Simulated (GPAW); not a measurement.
**A GW run on LiBr (Fm-3m) in GPAW, with inputs changed**

Aim: change inputs of a GW run on LiBr (Fm-3m) and see what moves.

Method: PBE and many-body steps on it, plane waves, in GPAW 26.7.0.

## (1) The structure

Symmetry: Fm-3m, No. 225, cubic system. The conventional cell has a = 5.501 Å, b = 5.501 Å, c = 5.501 Å, α = 90.00°, β = 90.00°, γ = 90.00°. Li has 6 Br at 2.75 Å nearest. Br has 6 Li at 2.75 Å nearest. Farther neighbours and most contacts between anions are not listed.

As a file:

```xyz
2
Lattice="0.0000 2.7507 2.7507 2.7506 0.0000 2.7506 2.7506 2.7507 0.0000" Properties=species:S:1:pos:R:3 pbc="T T T"
Li    0.0000    0.0000    0.0000
Br    2.7506    2.7507    2.7506
```

The cell and positions come from the Crystallography Open Database and are kept as given unless a step says otherwise.

## (2) Base

This step: GPAW 26.7.0; G0W0 on PBE, plane waves, PAW.

Now the one-shot GW correction: screening in the RPA, then the self-energy of the levels asked for.

Input file run.py:

```python
import json
import numpy as np
from gpaw.mpi import world
from gpaw.response.g0w0 import G0W0

gw = G0W0('full.gpw',
    filename='gw',
    kpts=[0],
    bands=(2, 6),
    ecut=175,
    nbands=218,
    integrate_gamma='WS',
    mpa={'npoles': 4, 'wrange': [0, 40], 'varpi': 20.0, 'eta0': 0.01, 'eta_rest': 1.0, 'alpha': 1})
gw.calculate()
res = {mode: {k: v for k, v in r.items() if k != 'sigma_eskwn'}
       for mode, r in gw.all_results.items()}

if world.rank == 0:
    with open('result.json', 'w') as f:
        json.dump(res, f, default=lambda x: x.tolist())
```

Command:

```bash
$ mpirun -n 4 gpaw python run.py
```

Numbers of over 12 decimals in the logs are rounded to 6 here.

The program printed:

```text
Using integrator: PointIntegrator
FrequencyGridDescriptor(from 0.000+0.010j to 40.000+20.000j eV, 8 points)
Nonperiodic BCs:  [False False False]
Using integrator: PointIntegrator
FrequencyGridDescriptor(from 0.000+0.010j to 40.000+20.000j eV, 8 points)
Nonperiodic BCs:  [False False False]
  ___  _ _ _
 |   || | | |
 | | || | | |
 |__ ||_____|
 |___|

BZ k-points: Symmetries present (total): 48

  [... matrices ...]
216 k-points: 6 x 6 x 6 Monkhorst-Pack grid + [1/12,1/12,1/12]
16 k-points in the irreducible part of the Brillouin zone
       k-points in crystal coordinates                weights
   0:     0.00000000    0.00000000    0.00000000          1/216
   1:     0.16666667    0.16666667    0.00000000          6/216
   2:     0.16666667    0.16666667    0.16666667          8/216
   3:     0.33333333    0.16666667    0.16666667         12/216
   4:     0.33333333    0.33333333   -0.33333333         12/216
   5:     0.33333333    0.33333333    0.00000000          6/216
   6:     0.33333333    0.33333333    0.16666667         24/216
   7:     0.33333333    0.33333333    0.33333333          8/216
   8:     0.50000000    0.33333333   -0.33333333         24/216
   9:     0.50000000    0.33333333   -0.16666667         12/216
          ...
  15:     0.50000000    0.50000000    0.50000000          4/216

Distributing spins, k-points and bands (1 x 1 x 4) over 4 processes
Number of blocks: 1

Quasi particle states:
k-points (IBZ indices): [0]
Band range: (2, 6)
  [... matrices ...]
Computational parameters:
Plane wave cut-off: 175 eV
Number of bands: 218
Coulomb cutoff: None
Broadening: 0.1 eV

fxc modes: GW
Kernel: RPA
Using multipole approximation:
  Number of poles: 4
  Energy range: Re(E[-1]) = 1.470 Hartree
  Imaginary range: Im(E[-1]) = 0.735 Hartree
  Imaginary shift: Im(E[1]) = 0.037 Hartree
  Imaginary Origin shift: Im(E[0])= 0.000 Hartree
Summing all q:

Calculating screened Coulomb potential
No Coulomb truncation
FrequencyGridDescriptor(from 0.000+0.010j to 40.000+20.000j eV, 8 points)
Removing empty qpoint cache files...

Calculating chi0 body with:
    Ground state adapter containing:
    Number of spins: 1
    Number of kpoints: 216
    Number of irreducible kpoints: 16
    Number of completely occupied states: 4
    Number of partially occupied states: 4
    Occupied states memory: 0.84375 M / cpu

    Linear response parametrization:
    q_c: [1.3877787807814457e-17, 1.3877787807814457e-17, 1.3877787807814457e-17]
    Number of frequency points: 8
    Planewave cutoff: 175.0
    Number of bands: 218
    Number of planewaves: 229
    Broadening (eta): 1e-06
    comm.size: 4
    kncomm.size: 4
    blockcomm.size: 1

    Memory estimate of potentially large arrays:
        chi0_wGG: 6.401489 M / cpu
Integrating chi0 body.

Symmetries of q_c:
    Direct symmetries (Uq -> q): 48
    Indirect symmetries (TUq -> q): 0
In total 48 allowed symmetries.

  [... matrices ...]
16 groups of equivalent kpoints. 92.592593% reduction.

Integral kind: response function
Integrating chi0 head and wings.

Symmetries of q_c:
    Direct symmetries (Uq -> q): 48
    Indirect symmetries (TUq -> q): 0
In total 48 allowed symmetries.

  [... matrices ...]
16 groups of equivalent kpoints. 92.592593% reduction.

Integral kind: response function wings

Calculating chi0 body with:
    Ground state adapter containing:
    Number of spins: 1
    Number of kpoints: 216
    Number of irreducible kpoints: 16
    Number of completely occupied states: 4
    Number of partially occupied states: 4
[... the further q-points ...]

Results:
f:      Occupation numbers
eps:     KS-eigenvalues [eV]
vxc:     KS vxc [eV]
exx:     Exact exchange [eV]
sigma:   Self-energies [eV]
dsigma:  Self-energy derivatives
Z:       Renormalization factors
qp:      QP-energies [eV]

k-point 0 (0): (0.000, 0.000, 0.000)                GW
band       f     eps     vxc     exx   sigma  dsigma       Z      qp
                                                                   GW
   2   1.000   0.844 -16.264 -19.835   1.609  -0.250   0.800  -0.724
   3   1.000   0.844 -16.264 -19.835   1.609  -0.250   0.800  -0.724
   4   0.000   5.781 -10.392  -6.257  -3.368  -0.193   0.838   6.424
   5   0.000  11.387  -9.104  -4.418  -3.752  -0.214   0.823  12.156
```

Elapsed: 4.5 min, on 4 MPI ranks of Intel Xeon 6975P-C (Granite Rapids), shared host; peak memory 1.4 GiB.

This step gave:

- G0W0 gap on the points computed: 7.148 eV
- least direct G0W0 gap on the computed points: 7.148 eV
- Z at the valence top: 0.7999
- Z at the conduction bottom: 0.8381
- starting gap on the mesh: 4.936 eV
- k of the valence top: 0, 0, 0
- k of the conduction bottom: 0, 0, 0

The gap on the mesh goes from 4.94 eV to 7.15 eV, a correction of +2.21 eV.

## (3) Number of poles

Edit run.py of step 2 so:

```diff
@@ -12,3 +12,3 @@
     integrate_gamma='WS',
-    mpa={'npoles': 4, 'wrange': [0, 40], 'varpi': 20.0, 'eta0': 0.01, 'eta_rest': 1.0, 'alpha': 1})
+    mpa={'npoles': 2, 'wrange': [0, 30], 'varpi': 20.0, 'eta0': 0.01, 'eta_rest': 1.0, 'alpha': 1})
 gw.calculate()
```

Command:

```bash
$ mpirun -n 4 gpaw python run.py
```

The program printed:

```text
Using integrator: PointIntegrator
FrequencyGridDescriptor(from 0.000+0.010j to 30.000+20.000j eV, 4 points)
Nonperiodic BCs:  [False False False]
Using integrator: PointIntegrator
FrequencyGridDescriptor(from 0.000+0.010j to 30.000+20.000j eV, 4 points)
Nonperiodic BCs:  [False False False]
  ___  _ _ _
 |   || | | |
 | | || | | |
 |__ ||_____|
 |___|

BZ k-points: Symmetries present (total): 48

  [... matrices ...]
216 k-points: 6 x 6 x 6 Monkhorst-Pack grid + [1/12,1/12,1/12]
16 k-points in the irreducible part of the Brillouin zone
       k-points in crystal coordinates                weights
   0:     0.00000000    0.00000000    0.00000000          1/216
   1:     0.16666667    0.16666667    0.00000000          6/216
   2:     0.16666667    0.16666667    0.16666667          8/216
[...]
9:     0.50000000    0.33333333   -0.16666667         12/216
          ...
  15:     0.50000000    0.50000000    0.50000000          4/216

Distributing spins, k-points and bands (1 x 1 x 4) over 4 processes
Number of blocks: 1

Quasi particle states:
k-points (IBZ indices): [0]
Band range: (2, 6)
  [... matrices ...]
Computational parameters:
Plane wave cut-off: 175 eV
Number of bands: 218
Coulomb cutoff: None
Broadening: 0.1 eV

fxc modes: GW
Kernel: RPA
Using multipole approximation:
  Number of poles: 2
  Energy range: Re(E[-1]) = 1.102 Hartree
  Imaginary range: Im(E[-1]) = 0.735 Hartree
  Imaginary shift: Im(E[1]) = 0.037 Hartree
  Imaginary Origin shift: Im(E[0])= 0.000 Hartree
Summing all q:

Calculating screened Coulomb potential
No Coulomb truncation
FrequencyGridDescriptor(from 0.000+0.010j to 30.000+20.000j eV, 4 points)
Removing empty qpoint cache files...

Calculating chi0 body with:
    Ground state adapter containing:
    Number of spins: 1
    Number of kpoints: 216
    Number of irreducible kpoints: 16
    Number of completely occupied states: 4
    Number of partially occupied states: 4
    Occupied states memory: 0.84375 M / cpu

    Linear response parametrization:
    q_c: [1.3877787807814457e-17, 1.3877787807814457e-17, 1.3877787807814457e-17]
    Number of frequency points: 4
    Planewave cutoff: 175.0
    Number of bands: 218
    Number of planewaves: 229
    Broadening (eta): 1e-06
    comm.size: 4
    kncomm.size: 4
    blockcomm.size: 1

    Memory estimate of potentially large arrays:
        chi0_wGG: 3.200745 M / cpu
Integrating chi0 body.

Symmetries of q_c:
    Direct symmetries (Uq -> q): 48
    Indirect symmetries (TUq -> q): 0
In total 48 allowed symmetries.

  [... matrices ...]
16 groups of equivalent kpoints. 92.592593% reduction.

Integral kind: response function
Integrating chi0 head and wings.

Symmetries of q_c:
    Direct symmetries (Uq -> q): 48
    Indirect symmetries (TUq -> q): 0
In total 48 allowed symmetries.

  [... matrices ...]
16 groups of equivalent kpoints. 92.592593% reduction.

Integral kind: response function wings

Calculating chi0 body with:
    Ground state adapter containing:
    Number of spins: 1
    Number of kpoints: 216
    Number of irreducible kpoints: 16
    Number of completely occupied states: 4
    Number of partially occupied states: 4
[... the further q-points ...]

Results:
f:      Occupation numbers
eps:     KS-eigenvalues [eV]
vxc:     KS vxc [eV]
exx:     Exact exchange [eV]
sigma:   Self-energies [eV]
dsigma:  Self-energy derivatives
Z:       Renormalization factors
qp:      QP-energies [eV]

k-point 0 (0): (0.000, 0.000, 0.000)                GW
band       f     eps     vxc     exx   sigma  dsigma       Z      qp
                                                                   GW
   2   1.000   0.844 -16.264 -19.835   1.878  -0.249   0.801  -0.511
   3   1.000   0.844 -16.264 -19.835   1.878  -0.249   0.801  -0.511
   4   0.000   5.781 -10.392  -6.257  -3.288  -0.191   0.839   6.492
   5   0.000  11.387  -9.104  -4.418  -3.663  -0.207   0.829  12.235
```

It took 3 min on 4 MPI ranks; peak memory 1.3 GiB; 12 min of CPU time.

This step gave:

```
G0W0 gap on the points computed              : 7.003 eV
least direct G0W0 gap on the computed points : 7.003 eV
Z at the valence top                         : 0.8009
Z at the conduction bottom                   : 0.8393
starting gap on the mesh                     : 4.936 eV
k of the valence top                         : 0, 0, 0
k of the conduction bottom                   : 0, 0, 0
```

Against G0W0 in GPAW (6×6×6 mesh, 218 bands, screening to 175 eV, multipole), the gap moves by −0.146 eV.

## (4) Side by side

Times are wall times on 4 MPI ranks of Intel Xeon 6975P-C (Granite Rapids), shared host, good to a factor of about two.

| run | mesh | bands | screening cutoff (eV) | DFT gap (eV) | gap on the mesh (eV) | direct (eV) | time |
| --- | --- | --- | --- | --- | --- | --- | --- |
| base | 6×6×6 | 218 | 175 | 4.936 | 7.148 | 7.148 | 4.5 min |
| number of poles | 6×6×6 | 218 | 175 | 4.936 | 7.003 | 7.003 | 3 min |

## (5) What came out

```json
{
  "base": "7.148 eV",
  "number of poles": "7.003 eV",
  "known limits": "not at the basis limit; no spin-orbit coupling"
}
```

Number of poles: −0.146 eV against base. Bands and cutoff are finite, so the gap is not at the basis limit. The miss can reach some tenths of an eV and take either sign; the mesh is an error of its own. These stock PAW sets were not made for GW; the filled d or f shell of Br lies in the frozen core, which bears on start and correction. In the G0W0 runs levels were corrected at 1 k point alone, so a gap called «on the mesh» is the least over those, and an edge elsewhere would be missed. The many-body steps are scalar-relativistic: spin-orbit coupling is not in them.

[Paths, hosts, dates, memory and timing lines, banners, echoed tables and standing remarks are left out of the program output.]

[Logs are printed without paths, hosts, clocks, repeated set-up lines and the standing remarks that a program may print on its own settings, such as how far it seeks lower states.]

[Runs of the session that timed out or met a known fault of the program may be left out.]

[Hosts, paths, dates, database ids (printed as entryN), source tags and the programs' standing remarks are cut or masked in the printed files.]
